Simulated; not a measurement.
**LiTaO2 (model structure): convergence and level of theory in optics**

Aim: to see which settings the spectrum of LiTaO2 (model structure) depends on, and what each costs. The structure is a model built here, which may or may not match a known phase. It was built so: All S replaced by O and V replaced by Ta in the P-3m1 structure of LiVS2.

Main program and level: unnamed code; DFT, PBE, plane-wave PAW, default files, scalar-relativistic, independent-particle optical response without local fields.

Report form: the programs' logs are mostly left out.

### Step 1. Starting point

It takes space group P-3m1 (No. 164, trigonal). Conventional cell: a = 3.002 Å, b = 3.002 Å, c = 5.452 Å, α = 90.00°, β = 90.00°, γ = 120.00°. Nearest to Ta lie 6 O at 2.16 Å. Nearest to O lie 3 Ta at 2.16 Å and 3 Li at 2.26 Å. Li has 6 O at 2.26 Å nearest. All S replaced by O and V replaced by Ta in the P-3m1 structure of LiVS2. Farther neighbours and most contacts between anions are not listed.

### Step 2. Relaxation

Spectra hang on bond lengths, so the cell is first brought to its minimum.

This step: DFT, PBE, plane-wave PAW, default files, scalar-relativistic, relaxation.

input.yaml reads:

```yaml
crystal:
  lattice:
    - [3.00233978, 0.0, 0.0]
    - [-1.50116989, 2.60010252, 0.0]
    - [0.0, 0.0, 5.45178291]
  atoms:
    - { symbol: Ta, position: [0.0, 0.0, 0.0] }
    - { symbol: O, position: [0.66666667, 0.33333333, 0.765] }
    - { symbol: O, position: [0.33333333, 0.66666667, 0.235] }
    - { symbol: Li, position: [0.0, 0.0, 0.5] }
kpoints:
  mp_grid: { grid: [9, 9, 4] }
scf:
  occupations: { method: fermi_dirac, width: 0.05 }
hamiltonian:
  xc: pbe
  pseudopotentials: { kind: paw }
output:
  forces: true
  stress: true
relax:
  f_tol: 0.02
  max_steps: 50
  cell: {}
```

On the command line:

```console
dft run input.yaml --threads 4 --pin off --max-ram 8192MiB --backend cpu --events-out ev --progress --plain --runs-dir out
```

Elapsed: 2.5 s, on 4 threads of Intel Xeon 6975P-C (Granite Rapids), shared host; peak memory 0.45 GiB; 7.5 s of CPU time.

Relaxation path:

| step | energy less that of the first step (eV) | largest force component (eV/Å) | pressure (GPa) | volume (Å³) |
| --- | --- | --- | --- | --- |
| 1 | 0.0000 | 1.4380 | -3.80 | 42.56 |
| 2 | -0.4059 | 0.0449 | -1.97 | 40.16 |
| 3 | -0.4225 | 0.0007 | -0.08 | 39.39 |
| 4 | -0.4227 | 0.0064 | 0.06 | 39.38 |
| 5 | -0.4226 | 0.0025 | 0.02 | 39.40 |
| 6* | -0.4169 | 0.0026 | -0.30 | 39.40 |
| 7 | -0.4173 | 0.0032 | 0.04 | 39.32 |
| 8* | -0.4171 | 0.0033 | 0.03 | 39.32 |

Relaxation steps marked * repeat the geometry before them on a plane-wave basis chosen anew for their cell, so energy and pressure can jump there.

The run keeps the 12 symmetry operations that it works with, so distortions that break them were not tested.

| conventional cell, symmetrised | before | after | change |
| --- | --- | --- | --- |
| a (Å) | 3.002 | 2.853 | -5.0 % |
| b (Å) | 3.002 | 2.853 | -5.0 % |
| c (Å) | 5.452 | 5.577 | +2.3 % |
| volume (Å³/atom) | 10.64 | 9.83 | -7.6 % |

The atoms that moved most (Å, as changes of fractional coordinates times the final cell):

| atom | dx | dy | dz | length |
| --- | --- | --- | --- | --- |
| O2 | 0.000 | 0.000 | -0.114 | 0.114 |
| O3 | 0.000 | 0.000 | 0.114 | 0.114 |

The relaxation ends with a largest force component of 0.0033 eV/Å and a pressure of 0.03 GPa.

### Step 3. Spectrum

The spectrum is a sum over vertical transitions between filled and empty bands at the fixed density, so many empty bands are needed.

This step: DFT, PBE, plane-wave PAW, default files, scalar-relativistic, independent-particle optical response without local fields.

input.yaml reads:

```yaml
crystal:
  lattice:
    - [2.853369915, 0.0, 0.0]
    - [-1.4266849575, 2.4710908328, 0.0]
    - [0.0, 0.0, 5.5767848403]
  atoms:
    - { symbol: Ta, position: [0.0, 0.0, 0.0] }
    - { symbol: O, position: [0.6666666667, 0.3333333333, 0.744625671] }
    - { symbol: O, position: [0.3333333333, 0.6666666667, 0.255374329] }
    - { symbol: Li, position: [0.0, 0.0, 0.5] }
kpoints:
  mp_grid: { grid: [12, 12, 6] }
scf:
  occupations: { method: fermi_dirac, width: 0.05 }
hamiltonian:
  xc: pbe
  pseudopotentials: { kind: paw }
output:
  optics:
    e_range: [0, 22]
    de: 0.05
    sigma: 0.2
    drude_damping: 0.1
    nscf_kmesh: { grid: [18, 18, 8] }
    bands: { spectra_wanted_up_to: 22 }
```

Elapsed: 2.4 min, on 4 threads; peak memory 1.7 GiB.

This step gave:

- main peak of the optical conductivity above 1 eV, first axis: 9.857 eV
- Drude plasma energy, first axis: 5.613 eV
- bands summed: 41
- spectra valid up to: 33.20 eV
- program's estimate of the k-sum error in Im epsilon: 0.01 %
- electrons in the f-sum: 21.13

The Im ε has structure finer than the step of the table below, so its rows give means over 1 eV, whole bins alone (the curve runs from 0.3 to 22 eV). Peaks (eV: height): E ∥ x or y 3.9: 3.21, 8.2: 7.38, 16.1: 2.08; E ∥ z 9.3: 9.84.

Im ε against photon energy; means over each step:

| photon energy (eV) | E ∥ x or y | E ∥ z |
| --- | --- | --- |
| 1 | 54.5 | 2.50 |
| 2 | 4.58 | 0.394 |
| 3 | 1.07 | 0.130 |
| 4 | 2.27 | 1.64 |
| 5 | 1.56 | 2.59 |
| 6 | 2.16 | 2.51 |
| 7 | 4.60 | 3.13 |
| 8 | 6.93 | 5.94 |
| 9 | 6.77 | 8.95 |
| 10 | 5.33 | 8.75 |
| 11 | 2.22 | 4.90 |
| 12 | 1.66 | 2.95 |
| 13 | 1.26 | 2.01 |
| 14 | 1.45 | 1.79 |
| 15 | 1.78 | 1.68 |
| 16 | 1.92 | 2.00 |
| 17 | 1.66 | 2.23 |
| 18 | 1.64 | 2.09 |
| 19 | 1.73 | 1.61 |
| 20 | 1.66 | 0.903 |
| 21 | 1.35 | 0.756 |

### Step 4. Sum at the mesh points, 17×17×8

Without k·p interpolation the sum runs over the mesh points alone, as most programs do it; it is cheaper and noisier.

input.yaml, as its differences from that of step 3:

```diff
@@ -23,3 +23,4 @@
     drude_damping: 0.1
-    nscf_kmesh: { grid: [18, 18, 8] }
+    nscf_kmesh: { grid: [17, 17, 8] }
+    kdotp_interpolation: "off"
     bands: { spectra_wanted_up_to: 22 }
```

It took 6.3 s on 4 threads; peak memory 0.78 GiB.

Read-outs, printed or worked out from the files:

```
Drude plasma energy, first axis : 4.858 eV
bands summed                    : 40
spectra valid up to             : 31.61 eV
electrons in the f-sum          : 20.71
```

The sum runs over mesh points 0.15 Å⁻¹ apart with no interpolation, so peaks are partly noise of the mesh, and the Drude plasma energy, a sum over the Fermi surface, isn't converged.

The Im ε, E ∥ x or y has structure finer than the step of the table below, so its rows give means over 0.5 eV, whole bins alone (the curve runs from 0.3 to 22 eV). Peaks (eV: height): base run 3.90: 3.21, 8.25: 7.38, 16.10: 2.08.

The runs together, line E ∥ x or y. Table of Im ε, E ∥ x or y by photon energy; means over each step:

| photon energy (eV) | base run | sum at the mesh points, 17×17×8 |
| --- | --- | --- |
| 1.0 | 54.9 | 48.6 |
| 1.5 | 12.9 | 13.9 |
| 2.0 | 3.90 | 4.02 |
| 2.5 | 1.86 | 1.58 |
| 3.0 | 0.968 | 1.05 |
| 3.5 | 1.22 | 0.979 |
| 4.0 | 2.73 | 2.89 |
| 4.5 | 1.89 | 1.89 |
| 5.0 | 1.54 | 1.52 |
| 5.5 | 1.32 | 1.30 |
| 6.0 | 2.04 | 2.04 |
| 6.5 | 3.44 | 3.45 |
| 7.0 | 4.55 | 4.49 |
| 7.5 | 6.07 | 6.11 |
| 8.0 | 6.96 | 6.90 |
| 8.5 | 7.23 | 7.31 |
| 9.0 | 6.74 | 6.66 |
| 9.5 | 6.34 | 6.46 |
| 10.0 | 5.69 | 5.59 |
| 10.5 | 3.33 | 3.40 |
| 11.0 | 2.12 | 2.09 |
| 11.5 | 1.73 | 1.75 |
| 12.0 | 1.72 | 1.69 |
| 12.5 | 1.41 | 1.41 |
| 13.0 | 1.23 | 1.25 |
| 13.5 | 1.27 | 1.25 |
| 14.0 | 1.42 | 1.42 |
| 14.5 | 1.63 | 1.63 |
| 15.0 | 1.87 | 1.88 |
| 15.5 | 1.75 | 1.73 |
| 16.0 | 2.00 | 2.02 |
| 16.5 | 1.81 | 1.81 |
| 17.0 | 1.67 | 1.67 |
| 17.5 | 1.59 | 1.57 |
| 18.0 | 1.63 | 1.64 |
| 18.5 | 1.74 | 1.75 |
| 19.0 | 1.67 | 1.64 |
| 19.5 | 1.80 | 1.84 |
| 20.0 | 1.65 | 1.62 |
| 20.5 | 1.53 | 1.55 |
| 21.0 | 1.40 | 1.39 |
| 21.5 | 0.971 | 0.970 |

The Drude plasma energy along the first axis goes from 5.61 to 4.86 eV, in 4.5 % of the base run's time.

### Step 5. Norm-conserving files

Norm-conserving potentials need a higher cutoff and treat the core region otherwise than PAW, so they check the potentials.

This step: DFT, PBE, plane waves, norm-conserving files, scalar-relativistic, independent-particle optical response without local fields.

input.yaml, as its differences from that of step 4:

```diff
@@ -16,3 +16,3 @@
   xc: pbe
-  pseudopotentials: { kind: paw }
+  pseudopotentials: { kind: nc }
 output:
@@ -23,4 +23,3 @@
     drude_damping: 0.1
-    nscf_kmesh: { grid: [17, 17, 8] }
-    kdotp_interpolation: "off"
+    nscf_kmesh: { grid: [18, 18, 8] }
     bands: { spectra_wanted_up_to: 22 }
```

Wall time 2.2 min (4 threads); peak memory 3.7 GiB; 8.7 min of CPU time.

Read-outs, printed or worked out from the files:

* main peak of the optical conductivity above 1 eV, first axis: 9.844 eV
* Drude plasma energy, first axis: 5.606 eV
* bands summed: 41
* spectra valid up to: 33.26 eV
* program's estimate of the k-sum error in Im epsilon: 0.02 %
* electrons in the f-sum: 21.33

The Im ε, E ∥ x or y has structure finer than the step of the table below, so its rows give means over 0.5 eV, whole bins alone (the curve runs from 0.3 to 22 eV). Peaks (eV: height): base run 3.90: 3.21, 8.25: 7.38, 16.10: 2.08; norm-conserving files 3.90: 3.21, 8.25: 7.39, 16.10: 2.11.

The runs together, line E ∥ x or y. The Im ε, E ∥ x or y by photon energy; means over each step:

| photon energy (eV) | base run | norm-conserving files |
| --- | --- | --- |
| 1.0 | 54.9 | 54.7 |
| 1.5 | 12.9 | 12.8 |
| 2.0 | 3.90 | 3.87 |
| 2.5 | 1.86 | 1.85 |
| 3.0 | 0.968 | 0.967 |
| 3.5 | 1.22 | 1.21 |
| 4.0 | 2.73 | 2.73 |
| 4.5 | 1.89 | 1.90 |
| 5.0 | 1.54 | 1.55 |
| 5.5 | 1.32 | 1.33 |
| 6.0 | 2.04 | 2.06 |
| 6.5 | 3.44 | 3.46 |
| 7.0 | 4.55 | 4.56 |
| 7.5 | 6.07 | 6.09 |
| 8.0 | 6.96 | 6.99 |
| 8.5 | 7.23 | 7.24 |
| 9.0 | 6.74 | 6.74 |
| 9.5 | 6.34 | 6.35 |
| 10.0 | 5.69 | 5.65 |
| 10.5 | 3.33 | 3.30 |
| 11.0 | 2.12 | 2.09 |
| 11.5 | 1.73 | 1.74 |
| 12.0 | 1.72 | 1.71 |
| 12.5 | 1.41 | 1.41 |
| 13.0 | 1.23 | 1.23 |
| 13.5 | 1.27 | 1.28 |
| 14.0 | 1.42 | 1.43 |
| 14.5 | 1.63 | 1.65 |
| 15.0 | 1.87 | 1.89 |
| 15.5 | 1.75 | 1.78 |
| 16.0 | 2.00 | 2.04 |
| 16.5 | 1.81 | 1.81 |
| 17.0 | 1.67 | 1.67 |
| 17.5 | 1.59 | 1.60 |
| 18.0 | 1.63 | 1.63 |
| 18.5 | 1.74 | 1.75 |
| 19.0 | 1.67 | 1.68 |
| 19.5 | 1.80 | 1.82 |
| 20.0 | 1.65 | 1.66 |
| 20.5 | 1.53 | 1.54 |
| 21.0 | 1.40 | 1.41 |
| 21.5 | 0.971 | 0.973 |

The conductivity's main peak above 1 eV hardly moves (9.857 to 9.844 eV) and the Drude plasma energy along the first axis stays at 5.61 eV, at about the same cost.

### Step 6. All-electron LAPW

The same functional with all electrons and no frozen core.

This step: DFT, PBE, all-electron LAPW, scalar-relativistic, independent-particle optical response without local fields.

input.yaml, as its differences from that of step 5:

```diff
@@ -16,3 +16,3 @@
   xc: pbe
-  pseudopotentials: { kind: nc }
+  pseudopotentials: { kind: all_electron, lapw: {} }
 output:
```

The job ended after 43 s (4 threads; peak memory 1.6 GiB).

Read-outs, printed or worked out from the files:

| Item | Value |
| --- | --- |
| Drude plasma energy, first axis | 5.104 eV |
| bands summed | 67 |
| spectra valid up to | 42.27 eV |
| electrons in the f-sum | 23.94 |

The sum runs over mesh points 0.14 Å⁻¹ apart with no interpolation, so peaks are partly noise of the mesh, and the Drude plasma energy, a sum over the Fermi surface, isn't converged.

The Im ε, E ∥ x or y has structure finer than the step of the table below, so its rows give means over 0.5 eV, whole bins alone (the curve runs from 0.3 to 22 eV). Peaks (eV: height): base run 3.90: 3.21, 8.25: 7.38, 16.10: 2.08; all-electron LAPW 3.90: 3.19, 8.25: 7.69, 16.05: 2.08.

The runs together, line E ∥ x or y. Im ε, E ∥ x or y against photon energy; means over each step:

| photon energy (eV) | base run | all-electron LAPW |
| --- | --- | --- |
| 1.0 | 54.9 | 53.0 |
| 1.5 | 12.9 | 12.0 |
| 2.0 | 3.90 | 4.36 |
| 2.5 | 1.86 | 1.71 |
| 3.0 | 0.968 | 1.04 |
| 3.5 | 1.22 | 1.07 |
| 4.0 | 2.73 | 2.66 |
| 4.5 | 1.89 | 1.99 |
| 5.0 | 1.54 | 1.44 |
| 5.5 | 1.32 | 1.44 |
| 6.0 | 2.04 | 1.90 |
| 6.5 | 3.44 | 3.70 |
| 7.0 | 4.55 | 4.40 |
| 7.5 | 6.07 | 6.17 |
| 8.0 | 6.96 | 7.00 |
| 8.5 | 7.23 | 7.20 |
| 9.0 | 6.74 | 6.79 |
| 9.5 | 6.34 | 6.34 |
| 10.0 | 5.69 | 5.70 |
| 10.5 | 3.33 | 3.35 |
| 11.0 | 2.12 | 2.15 |
| 11.5 | 1.73 | 1.68 |
| 12.0 | 1.72 | 1.78 |
| 12.5 | 1.41 | 1.38 |
| 13.0 | 1.23 | 1.22 |
| 13.5 | 1.27 | 1.30 |
| 14.0 | 1.42 | 1.44 |
| 14.5 | 1.63 | 1.65 |
| 15.0 | 1.87 | 1.85 |
| 15.5 | 1.75 | 1.79 |
| 16.0 | 2.00 | 2.00 |
| 16.5 | 1.81 | 1.80 |
| 17.0 | 1.67 | 1.68 |
| 17.5 | 1.59 | 1.59 |
| 18.0 | 1.63 | 1.63 |
| 18.5 | 1.74 | 1.73 |
| 19.0 | 1.67 | 1.69 |
| 19.5 | 1.80 | 1.75 |
| 20.0 | 1.65 | 1.63 |
| 20.5 | 1.53 | 1.57 |
| 21.0 | 1.40 | 1.51 |
| 21.5 | 0.971 | 1.08 |

The Drude plasma energy along the first axis goes from 5.61 to 5.10 eV, in 31 % of the base run's time. Part of this change is the error of a sum at mesh points without interpolation, not the method.

### Step 7. Cost and result

Times are for 4 threads of Intel Xeon 6975P-C (Granite Rapids), shared host. Results by setting:

| no. | run | Drude plasma energy, first axis (eV) | time | memory (GiB) |
| --- | --- | --- | --- | --- |
| 1 | spectrum | 5.613 | 2.4 min | 1.7 |
| 2 | sum at the mesh points, 17×17×8 (k not converged) | 4.858 | 6.3 s | 0.78 |
| 3 | norm-conserving files | 5.606 | 2.2 min | 3.7 |
| 4 | all-electron LAPW (k not converged) | 5.104 | 43 s | 1.6 |

### Step 8. Outcome

| Quantity | Value |
| --- | --- |
| main peak of the optical conductivity above 1 eV, first axis | 9.86 eV |
| Drude plasma energy, first axis | 5.61 eV |

In words: The Drude plasma energy along the first axis moves most in “sum at the mesh points, 17×17×8” (-13 %) and “all-electron LAPW” (-9 %, partly through the sum over k). It changes by under 1 % in “norm-conserving files”. Along x the bare Drude plasma energy is 5.6 eV; Re ε first rises through zero at 3.41 eV, far lower, because interband transitions screen the carriers. Across the runs of step 7 the Drude plasma energy, first axis runs from 4.86 eV (sum at the mesh points, 17×17×8 (k not converged)) to 5.61 eV (spectrum), while the wall time spans a factor of 22. In the base run ε includes the program's bounded estimate of what the bands above those summed add. The carriers' damping of 0.1 eV is typed, not computed; at 0.8 eV the carriers give 7 % of Im ε along the first axis; the rest comes from the sum over bands, which at low energy also holds close bands and the noise of the mesh. The run has no spin polarisation; magnetic order or correlation, untested here, could change the spectrum. Spin-orbit coupling is left out although heavy atoms are present. The Fermi-Dirac width of 0.05 eV acts as an electron temperature of 580 K in the carriers' term.

[Logs are printed without paths, hosts, clocks, repeated set-up lines and the standing remarks that a program may print on its own settings, such as how far it seeks lower states.]

[Hosts, paths, dates, database ids (printed as entryN), source tags and the programs' standing remarks are cut or masked in the printed files.]
